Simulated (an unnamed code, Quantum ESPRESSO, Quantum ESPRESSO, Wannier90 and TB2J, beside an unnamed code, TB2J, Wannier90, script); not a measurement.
# CoH: exchange couplings from Wannier functions

How far can couplings from a Wannier model of CoH be trusted?

Main program and level: Quantum ESPRESSO, Wannier90 and TB2J, beside the unnamed code; PBEsol, plane waves, collinear spins.

This account leaves out most program logs.

In doubt: couplings from runs with rigid moments are approximate, which bears on exchange couplings and what follows from them.

### Step 1. Set-up

The structure is cubic, space group Fm-3m (No. 225). The conventional cell has a = 3.686 Å, b = 3.686 Å, c = 3.686 Å, α = 90.00°, β = 90.00°, γ = 90.00°. Nearest to Co lie 6 H at 1.84 Å. Nearest to H lie 6 Co at 1.84 Å. Farther neighbours are not listed.

The cell is taken from the Materials Project. The cell comes from a database of computed structures and need not be a phase that has been made.

### Step 2. Collinear state

Isotropic couplings come from the two spin channels of a collinear state, so this run has no spin–orbit coupling. It also sets the energy scale for the windows.

Starting order: parallel moments.

Contents of scf.in:

```
&control
  calculation = 'scf', prefix = 'w', outdir = './tmp', pseudo_dir = './pseudo'
/
&system
  ibrav = 0, nat = 2, ntyp = 2
  ecutwfc = 82
  occupations = 'smearing', smearing = 'fd', degauss = 0.003675
  nbnd = 17
  nspin = 2
  starting_magnetization(1) = 0.176
/
&electrons
  conv_thr = 1e-09, mixing_beta = 0.4, mixing_mode = 'plain', electron_maxstep = 100
/
CELL_PARAMETERS angstrom
 0.00000000 1.84296171 1.84296171
 1.84296171 0.00000000 1.84296171
 1.84296171 1.84296171 0.00000000
ATOMIC_SPECIES
 Co 1.0 Co.upf
 H 1.0 H.upf
ATOMIC_POSITIONS crystal
 Co 0.00000000 0.00000000 0.00000000
 H 0.50000000 0.50000000 0.50000000
K_POINTS automatic
 10 10 10 0 0 0
```

The run is started by

```console
$ OMP_NUM_THREADS=1 mpirun -n 2 pw.x -nk 2 -in scf.in > scf.out
```

Numbers from this step:

| Item | Value |
| --- | --- |
| Fermi energy | 18.05 eV |
| magnetization | 1.21 μB |
| absolute magnetization | 1.34 μB |

Spin moment in the sphere by atom:

| atom | spin moment in the sphere (μB) |
| --- | --- |
| Co1 | 1.20 |
| H2 | -0.02 |

The run ends ferromagnetic, in the typed pattern.

### Step 3. States on the Wannier mesh

This interface needs every point of a uniform mesh, without symmetry, and many empty states for the outer window.

Contents of nscf.in:

```
&control
  calculation = 'nscf', prefix = 'w', outdir = './tmp', pseudo_dir = './pseudo', verbosity = 'low'
/
&system
  ibrav = 0, nat = 2, ntyp = 2
  ecutwfc = 82
  occupations = 'smearing', smearing = 'fd', degauss = 0.003675
  nbnd = 26
  nspin = 2
  starting_magnetization(1) = 0.176
  nosym = .true., noinv = .true.
/
&electrons
  conv_thr = 1e-09, mixing_beta = 0.4, mixing_mode = 'plain', electron_maxstep = 100, diago_full_acc = .true.
/
CELL_PARAMETERS angstrom
 0.00000000 1.84296171 1.84296171
 1.84296171 0.00000000 1.84296171
 1.84296171 1.84296171 0.00000000
ATOMIC_SPECIES
 Co 1.0 Co.upf
 H 1.0 H.upf
ATOMIC_POSITIONS crystal
 Co 0.00000000 0.00000000 0.00000000
 H 0.50000000 0.50000000 0.50000000
K_POINTS crystal
216
 0.0000000000 0.0000000000 0.0000000000 0.00462963
 0.0000000000 0.0000000000 0.1666666667 0.00462963
 0.0000000000 0.0000000000 0.3333333333 0.00462963
 ... (the rest of the uniform mesh)
```

The run is started by

```console
$ OMP_NUM_THREADS=1 mpirun -n 2 pw.x -nk 2 -in nscf.in > nscf.out
```

### Step 4. The interface to Wannier90, spin up

Overlaps and projections are written for Wannier90; the same call with spin_component = 'down' serves the other channel.

Contents of pw2wan.in:

```
&inputpp
  outdir = './tmp', prefix = 'w', seedname = 'w_up'
  write_mmn = .true., write_amn = .true., spin_component = 'up'
/
```

The run is started by

```console
$ OMP_NUM_THREADS=1 mpirun -n 2 pw2wannier90.x -in pw2wan.in > pw2wannier90_up.out
```

### Step 5. Wannier90, spin up

Wannier90 first disentangles the subspace, then fixes the gauge.

Contents of w_up.win:

```
num_wann = 10
num_bands = 22
exclude_bands = 1-4
dis_win_max = 70.53
dis_froz_max = 21.05
dis_num_iter = 200
dis_conv_tol = 1e-7
dis_mix_ratio = 0.8
num_iter = 100
conv_tol = 1e-6
conv_window = 4
num_print_cycles = 50
guiding_centres = true
write_hr = true
write_xyz = true
begin projections
f=0.000000,0.000000,0.000000:s;p;d
f=0.500000,0.500000,0.500000:s
end projections
begin unit_cell_cart
ang
 0.00000000 1.84296171 1.84296171
 1.84296171 0.00000000 1.84296171
 1.84296171 1.84296171 0.00000000
end unit_cell_cart
begin atoms_frac
Co 0.00000000 0.00000000 0.00000000
H 0.50000000 0.50000000 0.50000000
end atoms_frac
mp_grid = 6 6 6
begin kpoints
 0.0000000000 0.0000000000 0.0000000000
 0.0000000000 0.0000000000 0.1666666667
 0.0000000000 0.0000000000 0.3333333333
 ... (the rest of the uniform mesh)
end kpoints
```

The run is started by

```console
$ OMP_NUM_THREADS=1 mpirun -n 2 wannier90.x w_up > wannier90_up.out
```

This step gave:

| Property | Result |
| --- | --- |
| gauge-invariant spread | 4.892 Å² |
| diagonal spread | 0 Å² |
| off-diagonal spread | 2.932 Å² |
| total spread | 7.824 Å² |

Interpolated by postw90 (geninterp) along a path through the zone, the model misses the run's bands near the Fermi energy by 19 meV r.m.s. (107 meV at most).

### Step 6. Wannier90, spin down

w_dn.win is the same file as w_up.win; the overlaps are those of the other spin channel.

The run is started by

```console
$ OMP_NUM_THREADS=1 mpirun -n 2 wannier90.x w_dn > wannier90_dn.out
```

Numbers from this step:

- gauge-invariant spread: 4.976 Å²
- diagonal spread: 0 Å²
- off-diagonal spread: 3.039 Å²
- total spread: 8.015 Å²

Interpolated by postw90 (geninterp) along a path through the zone, the model misses the run's bands near the Fermi energy by 7.4 meV r.m.s. (47 meV at most).

### Step 7. Couplings by TB2J, mesh 11×11×11

TB2J builds Green's functions from the two spin models and rotates the on-site exchange splitting of each magnetic atom.

The run is started by

```console
$ OMP_NUM_THREADS=1 wann2J.py --posfile POSCAR --efermi 18.0517 --kmesh 11 11 11 --elements Co --prefix_up w_up --prefix_down w_dn --emin -13.8 --nz 60 --rcut 8 --np 1 --output_path TB2J_results > tb2j.out
```

exchange.out, its first lines:

```text
==========================================================================================
Information:
Exchange parameters generated by TB2J 0.9.22
 Input from collinear Wannier90 data.
 Tight binding data from ./.
 Prefix of wannier function files:w_up and w_dn.
Warning: Please check if the noise level of Wannier function Hamiltonian to make sure it is much smaller than the exchange values.

Wannier90 WS interpolation: global ndegen Wigner-Seitz weights (scheme 1).

==========================================================================================
Cell (Angstrom):
0.00000000  1.84296171  1.84296171
1.84296171  0.00000000  1.84296171
1.84296171  1.84296171  0.00000000

==========================================================================================
Atoms:
(Note: charge and magmoms only count the wannier functions.)
Atom number        x             y             z       w_charge  w_magmom
Co1             0.00000000    0.00000000    0.00000000    9.1550    1.2261
H1              1.84296171    1.84296171    1.84296171    0.8244   -0.0094
Total                                                     9.9794    1.2167

==========================================================================================
Orbitals used in decomposition:
The name of the orbitals for the decomposition:
Co1 : ['orb_1', 'orb_2', 'orb_3', 'orb_4', 'orb_5', 'orb_6', 'orb_7', 'orb_8', 'orb_9']

==========================================================================================
Exchange:
    i      j          R        J_iso(meV)          vector          distance(A)
----------------------------------------------------------------------------------------
   Co1   Co1   ( -1,   0,   0)  8.0582   ( 0.000, -1.843, -1.843)  2.606
J_iso:  8.0582
Combined J tensor (meV) [J = Jiso*I + DMI_antisymmetric + Jani_symmetric]:
[[8.058 0.    0.   ]
 [0.    8.058 0.   ]
 [0.    0.    8.058]]
----------------------------------------------------------------------------------------
   Co1   Co1   ( -1,   0,   1)  8.0571   ( 1.843,  0.000, -1.843)  2.606
J_iso:  8.0571
Combined J tensor (meV) [J = Jiso*I + DMI_antisymmetric + Jani_symmetric]:
[[8.057 0.    0.   ]
 [0.    8.057 0.   ]
 [0.    0.    8.057]]
----------------------------------------------------------------------------------------
   Co1   Co1   ( -1,   1,   0)  8.0569   ( 1.843, -1.843,  0.000)  2.606
J_iso:  8.0569
Combined J tensor (meV) [J = Jiso*I + DMI_antisymmetric + Jani_symmetric]:
[[8.057 0.    0.   ]
 [0.    8.057 0.   ]
 [0.    0.    8.057]]
----------------------------------------------------------------------------------------
   Co1   Co1   (  0,  -1,   0)  8.0582   (-1.843,  0.000, -1.843)  2.606
J_iso:  8.0582
Combined J tensor (meV) [J = Jiso*I + DMI_antisymmetric + Jani_symmetric]:
[[8.058 0.    0.   ]
 [0.    8.058 0.   ]
 [0.    0.    8.058]]
```

### Step 8. The force theorem without a model

The same theorem can be summed over the plane-wave states with the whole exchange field, which needs no model and serves as the reference.

Contents of input.yaml:

```yaml
crystal:
  lattice:
    - [0.0, 1.84296171, 1.84296171]
    - [1.84296171, 0.0, 1.84296171]
    - [1.84296171, 1.84296171, 0.0]
  atoms:
    - { symbol: Co, position: [0.0, 0.0, 0.0], spin: 2.0 }
    - { symbol: H, position: [0.5, 0.5, 0.5] }
magnetization:
  spin_polarized: true
kpoints:
  mp_grid: { grid: [10, 10, 10] }
scf:
  occupations: { method: fermi_dirac, width: 0.1 }
  max_iter: 120
hamiltonian:
  xc: pbesol
output:
  eigenstates:
    nscf_kmesh: { grid: [12, 12, 12] }
    top_band: c27
    exchange_couplings: { magnetic: [{ species: Co }], moments: rigid }
```

The run is started by

```console
$ dft run input.yaml --threads 2 --pin off --max-ram 5120MiB --backend cpu --events-out ev --progress --plain --runs-dir out
```

The job ended after 4 s (2 threads; peak memory 0.28 GiB).

Both sets by shell (meV; means, or a range where the pairs of a shell differ clearly):

| pair | distance (Å) | pairs | TB2J | without a model |
| --- | --- | --- | --- | --- |
| Co-Co | 2.606 | 12 | 8.06 | 8.65 |
| Co-Co | 3.686 | 6 | -1.35 | -1.19 |
| Co-Co | 4.514 | 24 | 0.406 | 0.481 |
| Co-Co | 5.213 | 12 | -0.259 | -0.151 |
| Co-Co | 5.828 | 24 | -0.158 | -0.111 |
| Co-Co | 6.384 | 8 | -0.117 | -0.194 |
| Co-Co | 6.896 | 48 | 0.279 | 0.200 |
| Co-Co | 7.372 | 6 | -0.0860 | -0.155 |

### Step 9. Results

| Item | Value |
| --- | --- |
| J of Co-Co at 2.606 Å, TB2J (E = −Σ J e·e, ordered pairs) | 8.06 meV |
| J of Co-Co at 2.606 Å, without a model | 8.65 meV |
| r.m.s. difference over the listed pairs | 7.4 % of the reference |

In words: For the strongest shell of the reference, Co-Co at 2.606 Å, TB2J gives 8.06 meV and the sum without a model 8.65 meV; over all listed pairs the two differ by 7.4 % of the reference (r.m.s.). That is under the 25 % taken as the bar, though single shells miss by more. TB2J takes the on-site part of the exchange splitting and leaves out spin-dependent hoppings, so its couplings hang on the Wannier functions. The reference is free of that choice, but its convergence in the mesh wasn't tested. Potentials (norm-conserving and PAW), meshes and smearings (0.05 and 0.1 eV) differ too, and the largest site moments are 1.20 and 1.15 μB. Both rotate rigid moments at a frozen potential, which can miss size and sign. The typed state was kept; it was not shown to be the lowest, and a real sample may order otherwise.

[Logs and program files are shortened in this print: banners, set-up blocks, solver, clock and traceback lines can be left out without a mark of their own.]

[Logs are printed without paths, hosts, clocks, repeated set-up lines and the standing remarks that a program may print on its own settings, such as how far it seeks lower states.]

[Hosts, paths, dates, database ids (printed as entryN), source tags and the programs' standing remarks are cut or masked in the printed files.]

[Where a cell is said to come from a database of computed structures, the database is the Materials Project.]

[Lattice constants of own cells that a recipe calls measured were typed without a cited source.]

[This study's Quantum ESPRESSO runs used version 7.5.]
